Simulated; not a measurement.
# V_S in ZnS (F-43m), charge 0, part 2 of 2

How does the lattice of ZnS (F-43m) respond to V_S at charge 0, and which states lie at the filling edge? The model is a cell of 54 host atoms with 1 S taken out.

Plane-wave PAW DFT, r2SCAN; relaxation and single points of a defect supercell.

So far: Starting point; Geometry, r2SCAN.

**3. Single point on the relaxed structure**

Level of this step: plane-wave PAW DFT, r2SCAN; single point of a neutral defect supercell on the structure relaxed with r2SCAN; PAW set soft_1.

Defect states can disperse in a cell of this size, so the energy is taken again at a 2×2×2 shifted mesh, on the relaxed structure. This run also reports how far each state near the gap is spread.

The sampling is now a 2×2×2 shifted mesh.

The input, q0.point/input.yaml:

```yaml
crystal:
  checkpoint: "../q0.relax.run"
  host: checkpoint
basis:
  ecutwfc: 500
  xc_grid: 2
hamiltonian:
  xc: r2scan
  pseudopotentials: { kind: paw, paw: { folder: soft_1 } }
kpoints:
  mp_grid: { grid: [2, 2, 2], shift: [0.5, 0.5, 0.5] }
scf:
  occupations: { method: fermi_dirac, width: 0.01 }
  max_iter: 60
output:
  forces: true
  eigenvalues: true
  charged_corrections:
    epsilon: 6.09
    static_epsilon: 9.21
    defect_position: [0.25, 0.583333, 0.583333]
  eigenstates: { localisation: true }
  populations: true
  band_densities: [{ bands: [v1, v1] }, { bands: [c1, c1] }]
  write_density: true
  write_potential: true
  volumetric_format: npy
checkpoint:
  read: "../q0.relax.run"
  write: "../q0.point.run"
  compress: false
  write_wavefunctions: false
  write_every: 100000
```

Launch:

```sh
$ dft run input.yaml --threads 8 --pin off --max-ram 15073MiB --backend cpu --events-out ev --progress --plain --runs-dir out
```

Numbers of over 12 decimals in the logs are rounded to 6 here.

Log:

```text
[...]
crystal.checkpoint: the structure is that of <dir>, a `relax` run, at its step 13: its result, under r2scan at a charge of 0 e; 53 atoms read, 0 with a starting moment; crystal.structure_sha256 for this input is
[...]
Crystal: 53 atoms, lattice volume = 1057.178 Å³
Basis set: ecut = 500 eV, 26813 PW (Γ), exchange–correlation on 180×180×180 points (8 copies of the dense FFT grid, shifted against one another)
Bands: 293, of which v1, the nominal top of the filled ones, is band 240 counted from 1 (239 counted from 0)
Symmetry: 1 space group operations
[...]
k-points: 4 of 8 (time reversal used)
[...]
SCF iter   8: F=-113393.228316 eV  HF=-113393.228316 eV  |F-HF|=1.12e-7  |Δ(HF+E_count)|=   1.39e-8  Δρ=3.62e-6  dr2=8.90e-8  dr2_τ=1.14e-9  ethr=2.08e-11  ⟨swp⟩=24.5  Hψ=13853  notcnv=0
SCF 1 converged in 8 iterations: F = -113393.228316 eV  dr2 = 8.90e-8
[...]
SCF converged after 8 iterations
Free energy (F): -113393.228316 eV
[...]
Internal energy: -113393.228316 eV  (E = F + TS)
E sigma→0 (E₀):  -113393.228316 eV
Fermi energy:    6.837105 eV
[...]
--- Forces (eV/Å), atoms counted from 1 ---
  atom   1  Zn     0.02293443     0.02194214     0.02166746
  atom   2  S     -0.01904292    -0.02210249    -0.01910111
  [... 3 atoms left out ...]
  atom   6  S      0.00492918    -0.00225877    -0.00967122
  [... 6 atoms left out ...]
  atom  13  S      0.00503696    -0.00982113    -0.00232268
  [... 2 atoms left out ...]
  atom  16  Zn    -0.08548826     0.05520589     0.05570416
  [... 4 atoms left out ...]
  atom  21  S     -0.01307540    -0.00411287     0.00672531
  [... 3 atoms left out ...]
  atom  25  S     -0.01319845     0.00740026    -0.00386685
  [... 2 atoms left out ...]
  atom  28  Zn     0.06021436    -0.08166295     0.05863191
  [... 3 atoms left out ...]
  atom  32  Zn     0.06011240     0.05833613    -0.08233884
  [... 1 atom left out ...]
  atom  34  Zn    -0.00267699     0.00032159    -0.00203416
  [... 12 atoms left out ...]
  atom  47  S     -0.00266990     0.00738912    -0.00846279
  [... 3 atoms left out ...]
  atom  51  S     -0.00316133    -0.00803610     0.00634819
  [... 2 atoms left out ...]
  max |Σ_I F_I| component: 1.61e-3 eV/Å
--- Band table (eV) ---
[...]
[... further k-points left out ...]
--- Löwdin populations: 53 sites ---
  site symbol       q [e]
     0     Zn     10.6754
     1      S      7.1327
  [... 3 atoms left out ...]
     5      S      7.1359
  [... 6 atoms left out ...]
    12      S      7.1358
  [... 2 atoms left out ...]
    15     Zn     10.9583
  [... 4 atoms left out ...]
    20      S      7.1359
  [... 3 atoms left out ...]
    24      S      7.1359
  [... 2 atoms left out ...]
    27     Zn     10.9565
  [... 3 atoms left out ...]
    31     Zn     10.9564
  [... 1 atom left out ...]
    33     Zn     10.7352
  [... 12 atoms left out ...]
    46      S      7.1359
  [... 3 atoms left out ...]
    50      S      7.1359
  [... 2 atoms left out ...]
  spilling = 0.011004 (of n_electrons = 480.000000)
--- Band densities, each state counted as filled ---
  window                                       electrons  max residual (eV)  cut levels
  bands: [v1, v1]                               2.000000             3.3e-9           0
  bands: [c1, c1]                               2.000000             3.4e-4           0
```

Run time: 83 s. Hardware: 8 threads of Arm Neoverse V2, shared host; peak memory 7 GiB; 11 min of CPU time.

Reading the cycles: dr2 is the Hartree energy of the density residual (eV), the measure of convergence; HF is the Harris–Foulkes estimate of the energy, which meets the free energy F at convergence.

Under r2SCAN at a 2×2×2 shifted mesh the largest force component on this structure is 0.09 eV/Å.

From eigenstates.tsv, first k-point; energies on the run's zero. The participation number counts the atoms that a state is spread over, of 53; bands count from 0.

```
spin  band  energy (eV)  occupation  participation  largest share on  share
both   234        4.768        2.00           30.1               S21   0.06
both   235        4.894        2.00           36.3                S6   0.05
both   236        4.894        2.00           36.3               S25   0.04
both   237        5.272        2.00           36.4               S19   0.05
both   238        5.272        2.00           36.4               S41   0.05
both   239        5.287        2.00           13.2              Zn16   0.14
both   240        8.523        0.00           20.3              Zn34   0.17
both   241        8.845        0.00           25.1              Zn34   0.15
both   242        8.916        0.00            8.1              Zn32   0.26
both   243        8.917        0.00            8.1              Zn16   0.26
both   244        9.274        0.00           40.7              Zn34   0.07
```

Under r2SCAN at the first k-point of a 2×2×2 shifted mesh, the highest filled state is spread over 13 of 53 atoms, and the lowest empty one, 3.24 eV above it, is spread over 20 of 53 atoms.

Valence electrons by atom (Löwdin), nearest atoms first, with the excess over far atoms of the same element, which can also hold differences between inequivalent host sites (the log counts sites from 0):

```csv
atom,distance from the centre (Å),electrons,excess
Zn16,1.92,10.958,0.280
Zn32,1.92,10.956,0.278
Zn28,1.93,10.957,0.278
Zn34,2.70,10.735,0.057
S13,3.71,7.136,0.001
S51,3.71,7.136,0.001
S25,3.71,7.136,0.001
S47,3.72,7.136,0.001
```

Smooth density of the highest filled band in the ac plane at fractional y = 0.583, through the centre, with atoms of S within 0.45 Å of it.

Values in Å⁻³, 13 rows by 16 columns, each cell a mean:
```
0.001 0.000 0.001 0.004 0.010 0.003 0.000 0.001 0.003 0.002 0.002 0.000 0.003 0.015 0.014 0.003
0.006 0.000 0.001 0.005 0.006 0.003 0.000 0.000 0.001 0.002 0.002 0.000 0.000 0.002 0.004 0.015
0.003 0.002 0.002 0.002 0.003 0.002 0.001 0.000 0.000 0.001 0.001 0.000 0.000 0.000 0.003 0.007
0.003 0.017 0.023 0.014 0.008 0.003 0.001 0.001 0.001 0.001 0.001 0.001 0.001 0.001 0.003 0.002
0.004 0.020 0.057 0.050 0.028 0.012 0.004 0.002 0.004 0.005 0.004 0.002 0.006 0.012 0.011 0.018
0.008 0.013 0.051 0.074 0.060 0.029 0.009 0.002 0.006 0.004 0.010 0.003 0.004 0.022 0.022 0.022
0.004 0.001 0.013 0.045 0.065 0.049 0.017 0.003 0.001 0.002 0.001 0.001 0.001 0.003 0.007 0.002
0.000 0.000 0.001 0.007 0.019 0.019 0.015 0.002 0.001 0.001 0.000 0.000 0.000 0.000 0.000 0.000
0.000 0.000 0.002 0.014 0.013 0.003 0.001 0.004 0.012 0.005 0.001 0.000 0.000 0.000 0.002 0.001
0.001 0.000 0.003 0.013 0.022 0.012 0.002 0.004 0.011 0.005 0.005 0.001 0.000 0.002 0.002 0.004
0.001 0.000 0.003 0.019 0.025 0.004 0.001 0.001 0.001 0.010 0.018 0.004 0.000 0.001 0.003 0.001
0.000 0.000 0.000 0.002 0.007 0.005 0.001 0.000 0.000 0.001 0.004 0.004 0.001 0.001 0.000 0.000
0.000 0.000 0.001 0.004 0.003 0.001 0.001 0.001 0.001 0.001 0.001 0.002 0.004 0.007 0.003 0.000
```
Columns run along a (11.4 Å), rows up along c (11.4 Å). Atoms in or near the plane, at fractional coordinates: S at (0.25, 0.26), S at (0.25, 0.92), S at (0.57, 0.26), S at (0.59, 0.58), S at (0.58, 0.92), S at (0.92, 0.25), S at (0.92, 0.58), S at (0.92, 0.91).

Smooth density of the lowest empty band in the ac plane at fractional y = 0.583, through the centre, with atoms of S within 0.45 Å of it.

Ten steps, logarithmic in the rise over the least value, from '0' (0.01 × 1e-2 Å⁻³) to '9' (3.37 × 1e-2 Å⁻³), each cell a mean:
```
12210234543444212343124565554432
21111465565222224533411332245455
30121257777410013554331010268766
22333334566420001344211100247875
35665544433210000122111111123442
78887666666653100012333321111125
78999876778875312112444432122136
77899976678887415542355553246534
57899976567887526775345555457763
36899875456777535765545555666676
43578765566766543665444445567656
42356677888876542355323344445554
12234578999998653211112333333321
12223457899998753211122332222221
22222235787888752111223332101122
22211344356777631332122222101222
22211356653555325665212221233442
21223465676321147854422221244344
11123467667531136874444331034443
00123456654321123553466543212443
11223345554211111112567665421112
22333345555432110013577776543212
23333344555554211013567787654222
22221234445554211211356777654211
```
Columns run along a (11.4 Å), rows up along c (11.4 Å). Atoms in or near the plane, at fractional coordinates: S at (0.25, 0.26), S at (0.25, 0.92), S at (0.57, 0.26), S at (0.59, 0.58), S at (0.58, 0.92), S at (0.92, 0.25), S at (0.92, 0.58), S at (0.92, 0.91).

Electrostatic potential energy in the ac plane at fractional y = 0.583, through the centre, with atoms of S within 0.45 Å of it. With pseudopotentials it is smooth inside the atoms' cores, unlike the true potential.

Ten even steps from '0' (-35 eV) to '9' (10 eV), each cell a mean:
```
87788610158878884013787788842258
89999711105899985011179999830104
69999961002899998400058999971110
68999997535899999864368999997422
89999999988899999998889999999987
88999999998889999999878999999998
54579999998667999999854689999998
51037999999877888778864478877888
74126999999988885113787788831148
88767999999999995011179999830103
69999999999999998400048999972000
79999999999999999863368999998533
89999999866899999998889999999988
88999999731379999999888999999988
45899999851037999999755799999986
43588866886457886678854589877887
86788610268888972014787788721258
89999711105999983020389999820104
79999951003899997300169999961001
79999997546899999864579999997434
89999999988999999998889999999988
88999999987789999999878999999988
45899999986458999999754689999986
44688877887546888778864479988887
```
Columns run along a (11.4 Å; values clipped at the 3rd and 97th percentile), rows up along c (11.4 Å). Atoms in or near the plane, at fractional coordinates: S at (0.25, 0.26), S at (0.25, 0.92), S at (0.57, 0.26), S at (0.59, 0.58), S at (0.58, 0.92), S at (0.92, 0.25), S at (0.92, 0.58), S at (0.92, 0.91).

From the caveats of place-levels on the r2SCAN run of this state at a 2×2×2 shifted mesh, each cut to its opening words:

- charge 0: its alignment with the host at atomic sites is doubtful: the mean over the far sites moves by -0.0587 eV from their farther parts to their nearer, more than [...]

**4. Summary of results**

```
charge                                                                 : 0
total moment                                                           : none, the run has no spin polarisation
energy gained in the first finished relaxation of this state as set up : 0.83 eV, from the randomly displaced start
largest displacement from the ideal sites                              : 0.42 Å
atoms nearest to the centre                                            : Zn 1.92, Zn 1.92, Zn 1.93, Zn 2.70, S 3.71, S 3.71, S 3.71, S 3.72, S 3.72, S 3.72, S 3.76, S 3.77, S 3.77 Å
highest filled state at the first k-point                              : spread over 13 of 53 atoms
lowest empty state at the first k-point                                : 3.24 eV above it, spread over 20 of 53 atoms
```

In words: At charge 0 the cell relaxes by 0.83 eV from its start (a figure that depends in part on that start) in its first finished relaxation; after the last one (r2SCAN) atoms stand up to 0.42 Å from the ideal sites; at the first k-point the highest filled state is spread over 13 of 53 atoms and the lowest empty one lies 3.24 eV above it. place-levels (r2SCAN) holds charge 0 at 0 μB, and puts (+1/0) at 0.90 eV (no change of the lowest state) and (0/−1) at 2.52 eV above the valence top, with a gap of 2.70 eV. The energy fell by 0.828 eV from the randomly displaced start; against the sites as typed, Zn16 ends farthest off, by 0.42 Å, once the mean shift is taken out. Limits: r2SCAN makes the gap too small and tends to spread out bound carriers.

[Logs are printed without paths, hosts, clocks, repeated set-up lines and the standing remarks that a program may print on its own settings, such as how far it seeks lower states.]

[Hosts, paths, dates, database ids (printed as entryN), source tags and the programs' standing remarks are cut or masked in the printed files.]

[A defect's name tells the site on which it was built; relaxed atoms can leave that site.]

[For some hosts the program warned that the k-mesh of the response run may be too coarse for force constants and the static dielectric constant; such warnings are not shown here.]
